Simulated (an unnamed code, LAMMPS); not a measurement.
## Site preference of N in place of O in glassy 63ZnO-37GeO2 (mol %) (102 atoms)

At which site of glassy 63ZnO-37GeO2 (mol %) (102 atoms) does N in place of O cost least, and what about the site decides it?

Main program and level: unnamed code; Kohn-Sham DFT, PBE, PAW (set soft_2), plane waves.

## Step 1: Set-up

The cell holds 102 atoms: 27 Zn, 16 Ge and 59 O. Cell: a = 11.178 Å, b = 11.178 Å, c = 11.178 Å, α = 90.0°, β = 90.0°, γ = 90.0°. 102 atoms (27 Zn, 16 Ge, 59 O) placed at random at 4.43 g/cm³, melted at 4000 K for 10 ps at fixed volume with the Morse and Coulomb pair potential with partial charges (Pedone, Malavasi, Menziani, Cormack and Segre, J. Phys. Chem. B 110, 11780 (2006)). Quenched from 4000 K to 300 K at 50 K/ps and fixed volume, held 10 ps at zero pressure, then minimised at fixed cell.

Limits known from the start: The quench rate of 50 K/ps is orders of magnitude faster than experiment, which tends to freeze in extra defects. The network of bonds at the start is that of the classical potential that made the cell, and needn't be the one that DFT or experiment would give. The Brillouin zone is sampled at Γ only, in a cell whose shortest periodic width is 11 Å.

## Step 2: Single point at the start

A single point comes first, to see the forces before anything moves.

The input, input.yaml:

```yaml
crystal:
  lattice:
    - [11.17787, 0.0, 0.0]
    - [0.0, 11.17787, 0.0]
    - [0.0, 0.0, 11.17787]
  atoms:
    - { symbol: Zn, position: [0.41333, 0.29616, 0.2425] }
    - { symbol: Zn, position: [0.5357, 0.80023, 0.32437] }
    - { symbol: Zn, position: [0.77553, 0.52104, 0.07204] }
    - { symbol: Zn, position: [0.75978, 0.06455, 0.47162] }
    - { symbol: Zn, position: [0.39697, 0.1847, 0.50067] }
    - { symbol: Zn, position: [0.48569, 0.31203, 0.97836] }
    - { symbol: Zn, position: [0.79711, 0.82037, 0.63665] }
    - { symbol: Zn, position: [0.25826, 0.4936, 0.24371] }
    - { symbol: Zn, position: [0.23009, 0.87837, 0.23639] }
    - { symbol: Zn, position: [0.98238, 0.44276, 0.36348] }
    - { symbol: Zn, position: [0.06592, 0.03013, 0.09418] }
    - { symbol: Zn, position: [0.27, 0.37587, 0.45242] }
    - { symbol: Zn, position: [0.90288, 0.59671, 0.57261] }
    - { symbol: Zn, position: [0.65432, 0.29807, 0.39832] }
    - { symbol: Zn, position: [0.81511, 0.65103, 0.80313] }
    - { symbol: Zn, position: [0.01229, 0.23148, 0.95796] }
    - { symbol: Zn, position: [0.30621, 0.3277, 0.72845] }
    - { symbol: Zn, position: [0.57254, 0.71088, 0.56353] }
    - { symbol: Zn, position: [0.08914, 0.83669, 0.6255] }
    - { symbol: Zn, position: [0.58127, 0.12711, 0.22612] }
    - { symbol: Zn, position: [0.04195, 0.66616, 0.32333] }
    - { symbol: Zn, position: [0.71217, 0.57422, 0.3726] }
    - { symbol: Zn, position: [0.00866, 0.49122, 0.08182] }
    - { symbol: Zn, position: [0.13783, 0.19054, 0.32033] }
    - { symbol: Zn, position: [0.31568, 0.62416, 0.72612] }
    - { symbol: Zn, position: [0.0388, 0.93488, 0.37584] }
    - { symbol: Zn, position: [0.8417, 0.79936, 0.39392] }
    - { symbol: Ge, position: [0.71441, 0.38792, 0.82668] }
    - { symbol: Ge, position: [0.62056, 0.89814, 0.09727] }
    - { symbol: Ge, position: [0.08055, 0.51471, 0.82482] }
    - { symbol: Ge, position: [0.27195, 0.11713, 0.8692] }
    - { symbol: Ge, position: [0.71587, 0.11483, 0.91529] }
    - { symbol: Ge, position: [0.51667, 0.55429, 0.15626] }
    - { symbol: Ge, position: [0.52576, 0.44902, 0.60101] }
    - { symbol: Ge, position: [0.93692, 0.93423, 0.86349] }
    - { symbol: Ge, position: [0.88572, 0.29096, 0.59969] }
    - { symbol: Ge, position: [0.43125, 0.85347, 0.86423] }
    - { symbol: Ge, position: [0.90007, 0.78523, 0.10788] }
    - { symbol: Ge, position: [0.87318, 0.24859, 0.20435] }
    - { symbol: Ge, position: [0.57059, 0.99384, 0.67662] }
    - { symbol: Ge, position: [0.13323, 0.11683, 0.59747] }
    - { symbol: Ge, position: [0.28101, 0.69753, 0.4689] }
    - { symbol: Ge, position: [0.25168, 0.68543, 0.00163] }
    - { symbol: O, position: [0.24718, 0.31993, 0.28489] }
    - { symbol: O, position: [0.13658, 0.02472, 0.25484] }
    - { symbol: O, position: [0.96436, 0.89285, 0.01226] }
    - { symbol: O, position: [0.25638, 0.54892, 0.435] }
    - { symbol: O, position: [0.91212, 0.64048, 0.06339] }
    - { symbol: O, position: [0.5312, 0.86027, 0.97838] }
    - { symbol: O, position: [0.3477, 0.98375, 0.86795] }
    - { symbol: O, position: [0.15037, 0.12033, 0.96276] }
    - { symbol: O, position: [0.13481, 0.62327, 0.92247] }
    - { symbol: O, position: [0.56506, 0.94829, 0.23146] }
    - { symbol: O, position: [0.96194, 0.79918, 0.24686] }
    - { symbol: O, position: [0.34542, 0.72544, 0.87852] }
    - { symbol: O, position: [0.97054, 0.57995, 0.74309] }
    - { symbol: O, position: [0.68068, 0.03415, 0.0391] }
    - { symbol: O, position: [0.75029, 0.8167, 0.11099] }
    - { symbol: O, position: [0.22371, 0.81168, 0.0798] }
    - { symbol: O, position: [0.12185, 0.98251, 0.52851] }
    - { symbol: O, position: [0.59568, 0.39989, 0.72932] }
    - { symbol: O, position: [0.21283, 0.151, 0.72628] }
    - { symbol: O, position: [0.18636, 0.76756, 0.36591] }
    - { symbol: O, position: [0.4209, 0.75494, 0.44865] }
    - { symbol: O, position: [0.76761, 0.23044, 0.52093] }
    - { symbol: O, position: [0.9759, 0.26935, 0.31821] }
    - { symbol: O, position: [0.99609, 0.18474, 0.61482] }
    - { symbol: O, position: [0.87174, 0.97508, 0.38742] }
    - { symbol: O, position: [0.69363, 0.9575, 0.59396] }
    - { symbol: O, position: [0.04113, 0.39997, 0.92124] }
    - { symbol: O, position: [0.69154, 0.26692, 0.92197] }
    - { symbol: O, position: [0.82812, 0.33234, 0.73641] }
    - { symbol: O, position: [0.94126, 0.1573, 0.10242] }
    - { symbol: O, position: [0.75694, 0.5147, 0.89581] }
    - { symbol: O, position: [0.50434, 0.21256, 0.36865] }
    - { symbol: O, position: [0.67441, 0.74238, 0.41414] }
    - { symbol: O, position: [0.36075, 0.24497, 0.8733] }
    - { symbol: O, position: [0.9479, 0.41506, 0.53647] }
    [... 18 atom lines left out ...]
    - { symbol: O, position: [0.86028, 0.07028, 0.87254] }
    - { symbol: O, position: [0.44164, 0.46784, 0.25922] }
    - { symbol: O, position: [0.46574, 0.07246, 0.60572] }
    - { symbol: O, position: [0.94172, 0.77651, 0.5475] }
    - { symbol: O, position: [0.22667, 0.72419, 0.6111] }
    - { symbol: O, position: [0.73093, 0.65728, 0.64716] }
kpoints:
  mp_grid: { grid: [1, 1, 1] }
hamiltonian:
  xc: pbe
scf:
  occupations: { method: gaussian, width: 0.025 }
output:
  forces: true
```

Launch:

```console
$ dft run input.yaml --threads 4 --pin off --max-ram 8192MiB --backend cpu --events-out ev --progress --plain --runs-dir out
```

Numbers of over 12 decimals in the logs are rounded to 6 here.

The log of the run:

```text
Engine: dft, x86_64-unknown-linux-gnu
Pseudopotentials: kind: paw
Pseudopotential: Zn, paw, valence charge 12, recommended cutoff 420 eV (normal), Zn.paw
Pseudopotential: Ge, paw, valence charge 14, recommended cutoff 420 eV (normal), Ge.paw
Pseudopotential: O, paw, valence charge 6, recommended cutoff 420 eV (normal), O.paw
[... 5 lines on functional and potentials left out ...]
Crystal: 102 atoms, lattice volume = 1396.616 Å³
Basis set: ecut = 420 eV, 27201 PW (Γ), exchange–correlation on 150×150×150 points (8 copies of the dense FFT grid, shifted against one another)
Bands: 553, of which v1, the nominal top of the filled ones, is band 451 counted from 1 (450 counted from 0)
Symmetry: 1 space group operations
Space group: P1 (ITA 1), of the structure as read, at distance tolerance 1.1e-4 Å
k-points: 1
[... 7 lines on functional and potentials left out ...]
Initial density: superposition of atomic densities (neutral atoms: chi_scale 0, normalization atom), corrected by the library's trained network
Initial wavefunctions: pseudopotential atomic-orbital guess
Functional: x = pbe(κ = 0.804, μ = 0.219515), c = pbe(β = 0.066725)
SCF iter   1: F=—  HF=-191802.614897 eV  |F-HF|=—  |Δ(HF+E_count)|=         —  Δρ=2.77e-3  dr2=1.65e-1  ethr=1.77e-3  ⟨swp⟩=6.0  Hψ=2082  notcnv=0  defer=57
preconditioner: auto → Resta (q_TF=auto, 2.537 Å⁻¹)  ε∞=4.3  [insulator: Δε(μ)=0.857 eV  Ē_g=16.421 eV  σ=0.025 eV  W_gap=1.00  n_scr=388 (ndim 8)  ℏωp=29.8 eV  f_vac=0.171  D(μ)=0.00/eV (n_scr^D=0)  ε∞_Penn≈4.3]
SCF iter   2: F=—  HF=-191802.603208 eV  |F-HF|=—  |Δ(HF+E_count)|=   1.17e-2  Δρ=1.41e-3  dr2=3.97e-2  ethr=1.83e-5  ⟨swp⟩=2.0  Hψ=1013  notcnv=0  defer=96
SCF iter   3: F=—  HF=-191802.599992 eV  |F-HF|=—  |Δ(HF+E_count)|=   3.22e-3  Δρ=6.67e-4  dr2=1.30e-2  ethr=4.40e-6  ⟨swp⟩=2.0  Hψ=781  notcnv=0  defer=66
automatic band count: iteration 3 solves 523 bands in place of 553: the levels show a gap, and the empty bands left out lie too high to hold charge; the band table lists the bands solved (type scf.n_extra_bands for more)
SCF iter   4: F=—  HF=-191802.597981 eV  |F-HF|=—  |Δ(HF+E_count)|=   2.01e-3  Δρ=2.69e-4  dr2=1.05e-3  ethr=1.45e-6  ⟨swp⟩=2.0  Hψ=793  notcnv=0  defer=66
SCF iter   5: F=—  HF=-191802.598083 eV  |F-HF|=—  |Δ(HF+E_count)|=   1.02e-4  Δρ=1.59e-4  dr2=3.35e-4  ethr=1.17e-7  ⟨swp⟩=2.0  Hψ=833  notcnv=0  defer=66
SCF iter   6: F=—  HF=-191802.598107 eV  |F-HF|=—  |Δ(HF+E_count)|=   2.38e-5  Δρ=4.30e-5  dr2=2.82e-5  ethr=3.72e-8  ⟨swp⟩=2.0  Hψ=798  notcnv=0  defer=66
SCF iter   7: F=—  HF=-191802.595868 eV  |F-HF|=—  |Δ(HF+E_count)|=   2.24e-3  Δρ=2.72e-5  dr2=8.87e-6  ethr=3.13e-9  ⟨swp⟩=3.0  Hψ=933  notcnv=0  defer=66
SCF iter   8: F=—  HF=-191802.595873 eV  |F-HF|=—  |Δ(HF+E_count)|=   4.68e-6  Δρ=9.94e-6  dr2=1.53e-6  ethr=9.83e-10  ⟨swp⟩=2.0  Hψ=833  notcnv=0  defer=66
SCF iter   9: F=—  HF=-191802.595874 eV  |F-HF|=—  |Δ(HF+E_count)|=   1.42e-6  Δρ=5.65e-6  dr2=4.18e-7  ethr=1.70e-10  ⟨swp⟩=2.0  Hψ=904  notcnv=0  defer=66
SCF iter  10: F=-191802.595874 eV  HF=-191802.595874 eV  |F-HF|=2.75e-8  |Δ(HF+E_count)|=   9.38e-8  Δρ=2.33e-6  dr2=7.50e-8  ethr=1.11e-11  ⟨swp⟩=2.0  Hψ=1882  notcnv=0
SCF 1 converged in 10 iterations: F = -191802.595874 eV  dr2 = 7.50e-8
  greatest PAW one-centre occupation: 0.999 electrons in one spin orbital (limit 2), on the Ge atom at site 34 (counted from 0), in its partial waves of l = 2
SCF converged after 10 iterations
Free energy (F): -191802.595874 eV
Harris-Foulkes:  -191802.595874 eV  (|F-HF|=2.75e-8)
Internal energy: -191802.595874 eV  (E = F + TS)
E sigma→0 (E₀):  -191802.595874 eV
Fermi energy:    6.174744 eV
--- Per-component energies (eV) ---
  E_band       = -3665.155033
  E_kinetic    = 15681.735747
  E_local      = -124317.656405  (includes V_loc(G=0)·N_el)
  E_nonlocal   = 26411.248867
  E_hartree    = 52360.360041
  E_xc         = -9205.481543
  E_vxc        = -7918.966483  (∫ρ·V_xc dr)
  E_paw        = -91254.281465  (= ΣΔE_a)
  E_vpaw       = -18242.357838  (= ΣTr[D̂ρ^β])
  E_aug_tail   = 0.141913  (compensation charges beyond the density's cutoff)
  E_ewald      = -61478.663029
  E_smearing   = -0.000000  (= −TS)
  E_closure    = 0.000000  (closes the sum)
  Σ components = -191802.595874   (vs F -191802.595874, Δ=0.00e0)
--- Forces (eV/Å), atoms counted from 1 ---
  atom   1  Zn     0.29579735     0.34126518    -0.94380753
  atom   2  Zn    -0.28381735    -0.68012475    -0.62364394
  atom   3  Zn    -1.34728047    -0.04772936     0.56270859
  atom   4  Zn     1.01193896     0.06876836     0.25016053
  atom   5  Zn     0.97642245    -1.07266567     0.14389422
  atom   6  Zn     0.00863484     0.56411664     1.16246897
  atom   7  Zn    -0.02667685     0.76078333     0.13908123
  atom   8  Zn     0.30111778     1.07799081    -0.67611319
  atom   9  Zn     0.25266802    -1.00023634    -0.88655893
  atom  10  Zn    -0.17605197    -0.78227937     0.00604846
  atom  11  Zn     0.01560486    -0.41643950     0.07670787
  atom  12  Zn    -0.08282415     1.09704724     0.09967997
  atom  13  Zn    -0.05698612    -0.40079634    -0.01163675
  atom  14  Zn     0.06815415     0.48825068     0.38214076
[...]
atom 101  O     -0.58114028     0.49169206     1.65278950
  atom 102  O     -0.00311567    -0.10560457    -0.13151556
  max |Σ_I F_I| component: 8.58e-5 eV/Å
```

It took 22 s on 4 threads of Intel Xeon Platinum 8488C (Sapphire Rapids), shared host; peak memory 2.3 GiB.

The column dr2 measures how far the density is from self-consistency, as an energy; F and HF (Harris–Foulkes) agree once it is small.

The r.m.s. force at the start is 0.83 eV/Å.

## Step 3: Relaxation

With the cell held, the atoms are moved downhill towards a nearby minimum.

The input, input.yaml:

```yaml
crystal:
  lattice:
    - [11.17787, 0.0, 0.0]
    - [0.0, 11.17787, 0.0]
    - [0.0, 0.0, 11.17787]
  atoms:
    [... the 102 atom lines of step 2 ...]
kpoints:
  mp_grid: { grid: [1, 1, 1] }
hamiltonian:
  xc: pbe
scf:
  occupations: { method: gaussian, width: 0.025 }
output:
  forces: true
relax:
  f_tol: 0.05
  max_steps: 120
```

The log of the run:

```text
[...]
Crystal: 102 atoms, lattice volume = 1396.616 Å³
Basis set: ecut = 420 eV, 27201 PW (Γ), exchange–correlation on 150×150×150 points (8 copies of the dense FFT grid, shifted against one another)
Bands: 553, of which v1, the nominal top of the filled ones, is band 451 counted from 1 (450 counted from 0)
Symmetry: 1 space group operations
[...]
k-points: 1
[...]
SCF iter   1: F=—  HF=-191802.614898 eV  |F-HF|=—  |Δ(HF+E_count)|=         —  Δρ=2.77e-3  dr2=1.65e-1  ethr=1.77e-3  ⟨swp⟩=6.0  Hψ=2082  notcnv=0  defer=57
[...]
SCF iter   6: F=-191802.595862 eV  HF=-191802.595854 eV  |F-HF|=8.15e-6  |Δ(HF+E_count)|=   2.65e-6  Δρ=4.29e-5  dr2=2.81e-5  ethr=6.93e-9  ⟨swp⟩=2.0  Hψ=1805  notcnv=0
SCF 1 converged in 6 iterations: F = -191802.595862 eV  dr2 = 2.81e-5
[...]
relax step   1: F+E_penalty+E_count = -191802.59586182 eV  Δ(F+E_penalty+E_count) = +0.000e0 eV  max|allowed force component| = 2.525e0 eV/Å  Δτ_max = 0.0000 Å  (6 SCF iters, dr2 threshold 6.25e-5 eV, accepted)
[...]
relax step   2: F+E_penalty+E_count = -191806.10409446 eV  Δ(F+E_penalty+E_count) = -3.508e0 eV  max|allowed force component| = 1.271e0 eV/Å  Δτ_max = 0.1118 Å  (7 SCF iters, dr2 threshold 1.00e-4 eV, accepted)
[...]
relax step   3: F+E_penalty+E_count = -191808.24967359 eV  Δ(F+E_penalty+E_count) = -2.146e0 eV  max|allowed force component| = 5.102e-1 eV/Å  Δτ_max = 0.1941 Å  (8 SCF iters, dr2 threshold 1.00e-4 eV, accepted)
relax step   4: F+E_penalty+E_count = -191808.73225117 eV  Δ(F+E_penalty+E_count) = -4.826e-1 eV  max|allowed force component| = 2.776e-1 eV/Å  Δτ_max = 0.2000 Å  (8 SCF iters, dr2 threshold 4.20e-5 eV, accepted)
relax step   5: F+E_penalty+E_count = -191808.83987816 eV  Δ(F+E_penalty+E_count) = -1.076e-1 eV  max|allowed force component| = 4.881e-1 eV/Å  Δτ_max = 0.2000 Å  (8 SCF iters, dr2 threshold 1.24e-5 eV, accepted)
relax step   6: F+E_penalty+E_count = -191809.04015338 eV  Δ(F+E_penalty+E_count) = -2.003e-1 eV  max|allowed force component| = 2.866e-1 eV/Å  Δτ_max = 0.2000 Å  (7 SCF iters, dr2 threshold 7.05e-5 eV, accepted)
relax step   7: F+E_penalty+E_count = -191809.11094609 eV  Δ(F+E_penalty+E_count) = -7.079e-2 eV  max|allowed force component| = 3.949e-1 eV/Å  Δτ_max = 0.1619 Å  (7 SCF iters, dr2 threshold 2.83e-5 eV, accepted)
relax step   8: F+E_penalty+E_count = -191809.18825582 eV  Δ(F+E_penalty+E_count) = -7.731e-2 eV  max|allowed force component| = 1.755e-1 eV/Å  Δτ_max = 0.2000 Å  (7 SCF iters, dr2 threshold 5.38e-5 eV, accepted)
relax step   9: F+E_penalty+E_count = -191809.20414212 eV  Δ(F+E_penalty+E_count) = -1.589e-2 eV  max|allowed force component| = 1.501e-1 eV/Å  Δτ_max = 0.2000 Å  (8 SCF iters, dr2 threshold 6.09e-6 eV, accepted)
relax step  10: F+E_penalty+E_count = -191809.22010700 eV  Δ(F+E_penalty+E_count) = -1.596e-2 eV  max|allowed force component| = 1.060e-1 eV/Å  Δτ_max = 0.0326 Å  (7 SCF iters, dr2 threshold 4.45e-6 eV, accepted)
relax step  11: F+E_penalty+E_count = -191809.25814787 eV  Δ(F+E_penalty+E_count) = -3.804e-2 eV  max|allowed force component| = 1.305e-1 eV/Å  Δτ_max = 0.2000 Å  (8 SCF iters, dr2 threshold 5.60e-6 eV, accepted)
relax step  12: F+E_penalty+E_count = -191809.29033930 eV  Δ(F+E_penalty+E_count) = -3.219e-2 eV  max|allowed force component| = 2.192e-1 eV/Å  Δτ_max = 0.1949 Å  (7 SCF iters, dr2 threshold 8.50e-6 eV, accepted)
relax step  13: F+E_penalty+E_count = -191809.31917221 eV  Δ(F+E_penalty+E_count) = -2.883e-2 eV  max|allowed force component| = 1.016e-1 eV/Å  Δτ_max = 0.2000 Å  (7 SCF iters, dr2 threshold 4.80e-5 eV, accepted)
relax step  14: F+E_penalty+E_count = -191809.32528858 eV  Δ(F+E_penalty+E_count) = -6.116e-3 eV  max|allowed force component| = 1.527e-1 eV/Å  Δτ_max = 0.0356 Å  (9 SCF iters, accepted)
relax step  15: F+E_penalty+E_count = -191809.32894285 eV  Δ(F+E_penalty+E_count) = -3.654e-3 eV  max|allowed force component| = 7.117e-2 eV/Å  Δτ_max = 0.1093 Å  (7 SCF iters, dr2 threshold 5.01e-6 eV, accepted)
relax step  16: F+E_penalty+E_count = -191809.33230249 eV  Δ(F+E_penalty+E_count) = -3.360e-3 eV  max|allowed force component| = 5.090e-2 eV/Å  Δτ_max = 0.0393 Å  (9 SCF iters, accepted)
[...]
relax step  17: F+E_penalty+E_count = -191809.33414121 eV  Δ(F+E_penalty+E_count) = -1.839e-3 eV  max|allowed force component| = 1.791e-2 eV/Å  Δτ_max = 0.0191 Å  (8 SCF iters, accepted)
SCF converged after 8 iterations
Free energy (F): -191809.334141 eV
[...]
Internal energy: -191809.334141 eV  (E = F + TS)
E sigma→0 (E₀):  -191809.334141 eV
Fermi energy:    5.969375 eV
[...]
--- Forces (eV/Å), atoms counted from 1 ---
  atom   1  Zn     0.00233072    -0.00568917    -0.00830120
  atom   2  Zn    -0.00181322     0.00479853    -0.00533611
  atom   3  Zn     0.01432853    -0.01003267     0.00252057
  atom   4  Zn    -0.00024672     0.00311598     0.00175085
  atom   5  Zn    -0.00299054    -0.00278104     0.00175947
  atom   6  Zn    -0.01004844    -0.00523537     0.00072959
  atom   7  Zn    -0.00313470     0.00201505    -0.00106412
  atom   8  Zn     0.00372430    -0.00572157    -0.00172212
  atom   9  Zn     0.00169566     0.00720395     0.00139386
  atom  10  Zn     0.00013367     0.00259701    -0.00176306
  atom  11  Zn     0.00671171    -0.00134794    -0.00316165
  atom  12  Zn    -0.00406763     0.00188761     0.00073382
  atom  13  Zn    -0.00336871     0.00571973     0.00011494
  atom  14  Zn    -0.00141995    -0.00337164    -0.00330640
[...]
atom 101  O     -0.00069929     0.00296857     0.00233460
  atom 102  O      0.00117810    -0.00030910    -0.00139350
  max |Σ_I F_I| component: 2.78e-5 eV/Å
--- Relaxed structure (17 steps of the walk, 17 accepted, 0 SCFs on fresh bases) ---
  F+E_penalty+E_count = -191809.33414121 eV   max|allowed force component| = 1.791e-2 eV/Å
  atoms:
    - { symbol: Zn, position: [0.415625, 0.312707, 0.250067] }
    - { symbol: Zn, position: [0.508006, 0.797456, 0.327012] }
    - { symbol: Zn, position: [0.719438, 0.486802, 0.058229] }
    - { symbol: Zn, position: [0.811491, 0.077188, 0.489714] }
[...]
- { symbol: O, position: [0.754099, 0.654657, 0.646224] }
```

Elapsed: 4 min, on 4 threads; peak memory 2.4 GiB.

The relaxation converged after 17 steps, 6.74 eV below its start, with a largest force component of 0.018 eV/Å.

(Continued in part 2 of 3.)

[Logs are printed without paths, hosts, clocks, repeated set-up lines and the standing remarks that a program may print on its own settings, such as how far it seeks lower states.]

[Hosts, paths, dates, database ids (printed as entryN), source tags and the programs' standing remarks are cut or masked in the printed files.]
